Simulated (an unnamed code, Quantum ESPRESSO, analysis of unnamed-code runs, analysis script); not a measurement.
## AlN (P6_3mc):N_i, transition levels from a 72-atom cell (Quantum ESPRESSO)

At which Fermi levels does N_i in AlN (P6_3mc) change its charge? Model: a cell of 72 host atoms with 1 N put in.

Method: Quantum ESPRESSO plane-wave DFT, PBEsol, GBRV 1.5 PBEsol potentials, in Quantum ESPRESSO 7.5.

## Step 1: The structure

The cell holds 73 atoms: 36 Al and 37 N. Cell: a = 9.345 Å, b = 9.345 Å, c = 9.978 Å, α = 90.0°, β = 90.0°, γ = 120.0°. It derives from AlN (space group P6_3mc). Nearest the centre at fractional (0.768, 0.717, 0.095): N73 at 0.00 Å, Al65 at 1.83 Å, N71 at 1.83 Å, Al62 at 1.83 Å, N60 at 1.83 Å, Al70 at 1.83 Å, N68 at 1.83 Å, Al33 at 2.79 Å.

As a file:

```xyz
73
Lattice="9.3450 0.0000 0.0000 -4.6725 8.0930 0.0000 0.0000 0.0000 9.9778" Properties=species:S:1:pos:R:3 pbc="T T T"
Al    1.5575    0.8992    2.4901
Al    0.0000    1.7984    4.9845
N     1.5575    0.8992    4.3946
N     0.0000    1.7984    1.9002
Al    1.5575    0.8992    7.4790
Al    0.0000    1.7984    9.9734
N     1.5575    0.8992    9.3835
N     0.0000    1.7984    6.8891
Al    0.0000    3.5969    2.4901
Al   -1.5575    4.4961    4.9845
N     0.0000    3.5969    4.3946
N    -1.5575    4.4961    1.9002
Al    0.0000    3.5969    7.4790
Al   -1.5575    4.4961    9.9734
N     0.0000    3.5969    9.3835
N    -1.5575    4.4961    6.8891
Al   -1.5575    6.2945    2.4901
Al   -3.1150    7.1938    4.9845
N    -1.5575    6.2945    4.3946
N    -3.1150    7.1938    1.9002
Al   -1.5575    6.2945    7.4790
Al   -3.1150    7.1938    9.9734
N    -1.5575    6.2945    9.3835
N    -3.1150    7.1938    6.8891
Al    4.6725    0.8992    2.4901
Al    3.1150    1.7984    4.9845
N     4.6725    0.8992    4.3946
N     3.1150    1.7984    1.9002
Al    4.6725    0.8992    7.4790
Al    3.1150    1.7984    9.9734
N     4.6725    0.8992    9.3835
N     3.1150    1.7984    6.8891
Al    3.1150    3.5969    2.4901
Al    1.5575    4.4961    4.9845
N     3.1150    3.5969    4.3946
N     1.5575    4.4961    1.9002
Al    3.1150    3.5969    7.4790
Al    1.5575    4.4961    9.9734
N     3.1150    3.5969    9.3835
N     1.5575    4.4961    6.8891
Al    1.5575    6.2945    2.4901
Al    0.0000    7.1938    4.9845
N     1.5575    6.2945    4.3946
N     0.0000    7.1938    1.9002
Al    1.5575    6.2945    7.4790
Al    0.0000    7.1938    9.9734
N     1.5575    6.2945    9.3835
N     0.0000    7.1938    6.8891
Al    7.7875    0.8992    2.4901
Al    6.2300    1.7984    4.9845
N     7.7875    0.8992    4.3946
N     6.2300    1.7984    1.9002
Al    7.7875    0.8992    7.4790
Al    6.2300    1.7984    9.9734
N     7.7875    0.8992    9.3835
N     6.2300    1.7984    6.8891
Al    6.2300    3.5969    2.4901
Al    4.6725    4.4961    4.9845
N     6.2300    3.5969    4.3946
N     4.6725    4.4961    1.9002
Al    6.2300    3.5969    7.4790
Al    4.6725    4.4961    9.9734
N     6.2300    3.5969    9.3835
N     4.6725    4.4961    6.8891
Al    4.6725    6.2945    2.4901
Al    3.1150    7.1938    4.9845
N     4.6725    6.2945    4.3946
N     3.1150    7.1938    1.9002
Al    4.6725    6.2945    7.4790
Al    3.1150    7.1938    9.9734
N     4.6725    6.2945    9.3835
N     3.1150    7.1938    6.8891
N     3.8273    5.8066    0.9479
```

Screening for the image-charge correction: ε∞ = (4.51, 4.51, 4.73) along x, y and z, ε0 = (8.19, 8.19, 9.69) along x, y and z, from a response run on this crystal (DFPT, PBEsol, ph.x of Quantum ESPRESSO) at that run's own cell.

The cell's shortest repeat is 9.3 Å.

## Step 2: Quantum ESPRESSO: the charge states

Each charge needs its own total energy at its own relaxed structure. Quantum ESPRESSO starts from the structures that the unnamed code relaxed in the same cell. A uniform background keeps charged cells neutral.

Method: Quantum ESPRESSO plane-wave DFT, PBEsol, GBRV 1.5 PBEsol potentials. One state in full; the table below says how the others differ.

Input file pw.in:

```
&CONTROL
  calculation = 'relax'
  prefix = 'pwscf'
  outdir = './tmp'
  pseudo_dir = './pseudo'
  tprnfor = .true.
  disk_io = 'low'
  nstep = 70
  forc_conv_thr = 0.00078
  etot_conv_thr = 0.0001
/
&SYSTEM
  ibrav = 0
  nat = 73
  ntyp = 2
  ecutwfc = 40
  ecutrho = 324
  nbnd = 152
  occupations = 'fixed'
  tot_charge = -3
  nosym = .true.
/
&ELECTRONS
  conv_thr = 7d-08
  electron_maxstep = 100
  mixing_beta = 0.5
/
&IONS
  ion_dynamics = 'bfgs'
/
ATOMIC_SPECIES
Al    26.9815 al_pbesol_v1.uspp.F.UPF
N     14.0070 n_pbesol_v1.2.uspp.F.UPF
CELL_PARAMETERS angstrom
   9.3449669604   -0.0000000009    0.0000000000
  -4.6724836302    8.0929788684    0.0000000000
   0.0000000000    0.0000000000    9.9778324024
ATOMIC_POSITIONS crystal
Al     0.2231892229    0.1125002680    0.2457998734
Al     0.1132525802    0.2223810361    0.5060430054
[... 30 atom lines left out ...]
Al     0.5677421625    0.4658007670    0.2364322656
[... 4 atom lines left out ...]
Al     0.4643521946    0.5652817609    1.0130727749
N      0.5520198819    0.4351105931    0.9288793461
[... 1 atom line left out ...]
Al     0.5670403335    0.7684889368    0.2368587158
[... 5 atom lines left out ...]
N      0.5521063905    0.7833670448    0.9292507672
[... 12 atom lines left out ...]
N      0.7965077792    0.5393677116    0.2069395475
[... 1 atom line left out ...]
Al     0.7706824323    0.5651181206    1.0127294802
[... 2 atom lines left out ...]
Al     0.8699160178    0.7680307726    0.2364432055
[... 2 atom lines left out ...]
N      0.7955972196    0.9226094312    0.2080514331
[... 1 atom line left out ...]
Al     0.7703205711    0.8713246808    1.0130691482
N      0.9005104081    0.7837812701    0.9288208945
[... 1 atom line left out ...]
N      0.6687791005    0.6670381341    0.1097097427
K_POINTS crystal
1
0.25 0.25 0.25 1.0
```

Input file pp_potential.in:

```
&INPUTPP
  prefix = 'pwscf'
  outdir = './tmp'
  filplot = 'potential.dat'
  plot_num = 11
/
&PLOT
  nfile = 1
  filepp(1) = 'potential.dat'
  iflag = 3
  output_format = 6
  fileout = 'potential.cube'
/
```

On the command line:

```sh
OMP_NUM_THREADS=1 mpirun -n 4 pw.x -in pw.in > pw.out
OMP_NUM_THREADS=1 mpirun -n 4 pp.x -in pp_potential.in > pp_potential.out
```

Output:

```text
[shortened: banners, details of potentials and solvers, and blank lines are left out]
     one sub-group per band group will be used
     scalapack distributed-memory algorithm (size of sub-group:  2*  2 procs)
     bravais-lattice index     =            0
     lattice parameter (alat)  =      17.6594  a.u.
     unit-cell volume          =    5092.3586 (a.u.)^3
     number of atoms/cell      =           73
     number of atomic types    =            2
     number of electrons       =       296.00
     number of Kohn-Sham states=          152
     kinetic-energy cutoff     =      40.0000  Ry
     charge density cutoff     =     324.0000  Ry
     scf convergence threshold =      7.0E-08
     mixing beta               =       0.5000
     number of iterations used =            8  plain     mixing
     energy convergence thresh.=      1.0E-04
     force convergence thresh. =      7.8E-04
     Exchange-correlation= SLA  PW   PSX  PSC
                           (   1   4  10   8   0   0   0)
     nstep                     =           70
     crystal axes: (cart. coord. in units of alat)
               a(1) = (   1.000000  -0.000000   0.000000 )
               a(2) = (  -0.500000   0.866025   0.000000 )
               a(3) = (   0.000000   0.000000   1.067723 )
     PseudoPot. # 1 for Al read from file:
     al_pbesol_v1.uspp.F.UPF
     Pseudo is Ultrasoft + core correction, Zval =  3.0
[...]
PseudoPot. # 2 for N  read from file:
     n_pbesol_v1.2.uspp.F.UPF
     Pseudo is Ultrasoft + core correction, Zval =  5.0
     atomic species   valence    mass     pseudopotential
     Al                3.00    26.98150     Al( 1.00)
[...]
k = 0.2500 0.4330 0.2341 ( 21770 PWs)   bands (ev):
    -7.9363  -7.6339  -7.5983  -7.4231  -7.1686  -7.1391  -6.7741  -6.6922
[...]
highest occupied, lowest unoccupied level (ev):     8.8614   11.9250
!    total energy              =    -988.62475177 Ry
     estimated scf accuracy    <       0.00000005 Ry
[...]
convergence has been achieved in  12 iterations
     Forces acting on atoms (cartesian axes, Ry/au):
     atom    1 type  1   force =     0.00012328   -0.00004592    0.00021721
[...]
Total force =     0.005195     Total SCF correction =     0.000504
[...]
number of scf cycles    =   1
     number of bfgs steps    =   0
     energy             new  =    -988.6247517698 Ry
     new trust radius        =       0.0017666776 bohr
[...]
ATOMIC_POSITIONS (crystal)
Al               0.2231947023        0.1124972651        0.2458113929
[...]
Self-consistent Calculation
[...]
k = 0.2500 0.4330 0.2341 ( 21770 PWs)   bands (ev):
    -7.9365  -7.6340  -7.5955  -7.4238  -7.1661  -7.1400  -6.7746  -6.6934
[...]
highest occupied, lowest unoccupied level (ev):     8.8757   11.9186
!    total energy              =    -988.62477038 Ry
[...]
convergence has been achieved in   6 iterations
     Forces acting on atoms (cartesian axes, Ry/au):
     atom    1 type  1   force =    -0.00000796   -0.00000551    0.00002508
[...]
Total force =     0.001044     Total SCF correction =     0.000021
[...]
bfgs converged in   3 scf cycles and   2 bfgs steps
[...]
End of BFGS Geometry Optimization
     Final energy             =    -988.6247703752 Ry
[...]
ATOMIC_POSITIONS (crystal)
Al               0.2231993413        0.1124932957        0.2458195857
[...]
JOB DONE.
```

It took 54 s on 4 MPI ranks of AMD EPYC 9R45, shared host; peak memory 1 GiB; 3.6 min of CPU time.

The runs, on 4 MPI ranks of AMD EPYC 9R45, shared host:

```
charge  moment held (μB)                k-points   occupations    outcome  force calls  largest force component (eV/Å)  time
    −3           no spin  one point at (¼, ¼, ¼)         fixed  converged            3                          0.0070  54 s
    −1           no spin  one point at (¼, ¼, ¼)         fixed  converged            2                           0.012  38 s
    +1           no spin  one point at (¼, ¼, ¼)  0.01 eV wide  converged            5                           0.018  86 s
    −3                 2  one point at (¼, ¼, ¼)         fixed  converged            2                          0.0090  75 s
    −2                 1  one point at (¼, ¼, ¼)         fixed  converged            2                           0.018  82 s
     0                 1  one point at (¼, ¼, ¼)         fixed  converged            3                          0.0089  97 s
```

## Step 3: Corrections and levels

A charged cell interacts with its periodic copies and the background. The energy of a point charge, screened by the host's static dielectric constant, removes the leading part. The potential at far atoms (Gaussian weight of 0.7 Å), less the host's and less the model's, gives a shift, which enters times the charge.

The host is the defect-free supercell at the same k-points; band edges come from the unit cell, dense mesh. Chemical potentials: Al (fcc) and N (N2 molecule), in the same program.

Quantum ESPRESSO, by state, in eV:

```
charge  moment (μB)  energy over the host, electrons at the valence top  point-charge term  shift at far sites  its spread  correction
    −3            0                                            -260.074              2.348               0.159       0.086       1.871
    −1            0                                            -266.653              0.261               0.086       0.073       0.175
    +1            0                                            -269.625              0.261               0.024       0.094       0.285
    −3            2                                            -257.778              2.348               0.204       0.113       1.737
    −2            1                                            -262.272              1.044               0.133       0.070       0.778
     0            1                                            -268.458              0.000               0.060       0.075       0.000
```

Potentials at atomic sites for charge −3, some of the atoms:

```
atom  distance from the model charge, at the starting site (Å)  potential less the host's (eV)  point-charge model (eV)
Al70                                                     1.657                           0.322                    1.454
 N68                                                     2.147                           0.834                    0.805
 N39                                                     2.878                           0.330                    0.274
 N55                                                     3.579                           0.523                   -0.007
 N35                                                     4.108                           0.075                   -0.122
Al37                                                     4.178                          -0.035                   -0.137
  N4                                                     4.260                           0.162                   -0.127
  N7                                                     4.305                          -0.018                   -0.145
 N15                                                     4.634                           0.520                   -0.195
Al34                                                     4.770                          -0.029                   -0.232
 Al9                                                     4.907                           0.510                   -0.218
  N3                                                     5.261                          -0.080                   -0.300
 N11                                                     5.670                          -0.069                   -0.337
 N16                                                     5.798                          -0.175                   -0.346
 N56                                                     6.151                          -0.176                   -0.346
```

Levels between the charges obtained, the lowest state of each, in eV from the valence top:

```csv
level,corrected,uncorrected
(+1/0),0.882,1.167
(0/−1),1.979,1.804
(−1/−2),4.985,4.382
(−2/−3),3.290,2.197
```

Limit set by the element alone; other compounds of these elements are not counted. Chemical potentials from the elements' reference states: Al 0.00 eV, N -2.98 eV. Formation energies (Al-rich), with the Fermi level at the valence top and at the conduction bottom (gap 4.08 eV):

| charge | at valence top (eV) | at conduction bottom (eV) | correction included (eV) |
| --- | --- | --- | --- |
| +1 | 6.94 | 11.02 | 0.28 |
| 0 | 7.83 | 7.83 | 0.00 |
| −1 | 9.81 | 5.73 | 0.17 |
| −2 | 14.79 | 6.64 | 0.78 |
| −3 | 18.08 | 5.86 | 1.87 |

Fermi level (eV), lowest formation energy (eV) and a bar from the least value:
```
     0.00       6.94 #################
     0.37       7.32 #######################
     0.74       7.69 ############################
     1.11       7.83 ##############################
     1.48       7.83 ##############################
     1.85       7.83 ##############################
     2.22       7.58 ##########################
     2.59       7.21 #####################
     2.96       6.84 ################
     3.33       6.47 ###########
     3.71       6.10 #####
     4.08       5.73
```

Limit set by the element alone; other compounds of these elements are not counted. Chemical potentials from the elements' reference states: N 0.00 eV, Al -2.98 eV. Formation energies (N-rich), with the Fermi level at the valence top and at the conduction bottom (gap 4.08 eV):

```csv
charge,at valence top (eV),at conduction bottom (eV),correction included (eV)
+1,3.96,8.04,0.28
0,4.84,4.84,0.00
−1,6.82,2.75,0.17
−2,11.81,3.66,0.78
−3,15.10,2.87,1.87
```

```tsv
Fermi level (eV)	lowest formation energy (eV)
0.00	3.96
0.37	4.33
0.74	4.70
1.11	4.84
1.48	4.84
1.85	4.84
2.22	4.60
2.59	4.23
2.96	3.86
3.33	3.49
3.71	3.12
4.08	2.75
```

## Step 4: What came out

| Property | Result |
| --- | --- |
| gap of the host | 4.08 eV |
| level (plus 1/0) | 0.88 eV above the valence top |
| level (0/minus 1) | 1.98 eV above the valence top |
| formation energy at charge plus 1, Fermi level at the valence top, the exchanged atoms from their elements | 3.96 eV |
| formation energy at charge 0, Fermi level at the valence top, the exchanged atoms from their elements | 4.84 eV |
| formation energy at charge minus 1, Fermi level at the valence top, the exchanged atoms from their elements | 6.82 eV |

What this shows: With Quantum ESPRESSO, N_i has (+1/0) at 0.88 and (0/−1) at 1.98 eV above the valence top, in a gap of 4.08 eV (charges −3 to +1 were run). The largest correction, 1.871 eV at charge −3, is 2.348 eV from the point charge and -0.477 eV from the shift. Of the steps between neighbouring charges, (−1/−2) (4.98 eV) lies outside the gap. Where such a step puts a carrier into a host band, it costs more at these k-points than at the band edge (no band-filling term is applied), and its value means little; where the carrier stays bound, the too small gap or a large relaxation puts the step outside. The step into charge −2 lies higher than the step out of it, so by these energies that charge is never the lowest (negative-U order). At this k-point the host supercell misses the unit cell's energy on a dense mesh by 0.016 eV an atom, so the levels may move on a mesh. The largest move off an ideal site is 0.8 Å at charge −2 and 1.2 Å at 0; each charge was relaxed from one start, so a lower structure may have been missed. At charge +1 filled and empty levels lie within 0.3 eV and only the state without spin was run, so a spin-aligned state could be lower. The added atom ends up to 1.1 Å from its starting site, where the model charge stands; other sites weren't tried, so a charge may sit in a place that isn't its lowest. The potential shift scatters over the far sites; times the charge that is up to 0.34 eV, a measure of how far the corrections hold. The elemental reference is the N2 molecule, taken at 0 K, with no correction of the binding and no zero-point energy. Keep in mind: one k-point off the zone centre stands for the whole zone; the host was not tested for a distortion of lower energy; PBEsol makes the gap too small and tends to spread out bound carriers.

[Logs are printed without paths, hosts, clocks, repeated set-up lines and the standing remarks that a program may print on its own settings, such as how far it seeks lower states.]

[Hosts, paths, dates, database ids (printed as entryN), source tags and the programs' standing remarks are cut or masked in the printed files.]

[Where a table of states has a column of steps, it counts the stored structures, which are thinned; the runs took as many ionic steps or more.]

[For some hosts the program warned that the k-mesh of the response run may be too coarse for force constants and the static dielectric constant; such warnings are not shown here.]
